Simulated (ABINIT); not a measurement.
MgTe (F-43m), treated twice.

Symmetry: F-43m, No. 216, cubic system. Conventional cell: a = 6.464 Å, b = 6.464 Å, c = 6.464 Å, α = 90.00°, β = 90.00°, γ = 90.00°. Nearest to Mg lie 4 Te at 2.80 Å. Nearest to Te lie 4 Mg at 2.80 Å. Farther neighbours and most contacts between anions are not listed.

```xyz
2
Lattice="0.0000 3.2320 3.2320 3.2320 0.0000 3.2320 3.2320 3.2320 0.0000" Properties=species:S:1:pos:R:3 pbc="T T T"
Mg    0.0000    0.0000    0.0000
Te    4.8480    4.8480    4.8480
```

The cell and positions are those that the Materials Project relaxed with its own functionals (PBE, PBE+U or r2SCAN), kept fixed. Spin-orbit coupling is left out unless a run names it.

The first (ABINIT, G0W0 on LDA, norm-conserving files, 4×4×4 mesh, 44 bands, screening to 87.1 eV, Godby-Needs plasmon pole) moved the gap on the mesh from 2.18 eV to 3.33 eV.

Question: What gap does the second give (ABINIT, QSGW on LDA, norm-conserving files, 4×4×4 mesh, 44 bands, screening to 87.1 eV, Godby-Needs plasmon pole, carried to self-consistency)?

3.82 eV, that is +0.49 eV from the first. Updating levels and orbitals weakens the screening, and without vertex terms the gap overshoots.

In the updated screening the q = 0 part is built from Kohn-Sham bands under a rigid shift, the other q from the quasiparticle levels.

The many-body steps are scalar-relativistic: spin-orbit coupling is not in them.

Measured cost of this study's runs, whether or not they are used above (ABINIT, LDA, MgTe, 2 atoms, cutoff 39 Ha), all on 4 MPI ranks of Arm Neoverse V1, shared host:

| run | k-mesh | bands | screening cutoff | frequencies | runs | wall time |
| --- | --- | --- | --- | --- | --- | --- |
| SCF | 6×6×6 | – | – | – | 1 | 20 s |
| states at fixed density | 4×4×4 | 48 | – | – | 1 | 12 s |
| screening | 4×4×4 | 44 | 3.2 Ha | plasmon pole | 1 | 12 s |
| G0W0 self-energy | 4×4×4 | 44 | 3.2 Ha | plasmon pole | 1 | 3.9 s |
| QSGW self-energy, one cycle | 4×4×4 | 44 | 3.2 Ha | plasmon pole | 6 | 79 to 84 s each |
| screening, one cycle | 4×4×4 | 44 | 3.2 Ha | plasmon pole | 10 | 4.1 to 12 s each |

Each time is that of one step. Some steps read the files of earlier runs, which need not all be listed here.

[Paths, hosts, dates, memory and timing lines, banners, echoed tables and standing remarks are left out of the program output.]

[Logs are printed without paths, hosts, clocks, repeated set-up lines and the standing remarks that a program may print on its own settings, such as how far it seeks lower states.]

[Runs of the session that timed out or met a known fault of the program may be left out.]

[Hosts, paths, dates, database ids (printed as entryN), source tags and the programs' standing remarks are cut or masked in the printed files.]

[G0W0 gaps are taken among the corrected bands and points alone; a level outside them can change the order at an edge.]

[Where the unnamed code stands beside ABINIT at settings called matched, ABINIT's density can come from a denser mesh and the files from another edition; pairs whose starting gaps differed by over 0.03 eV were left out, so agreement reads better than it is.]
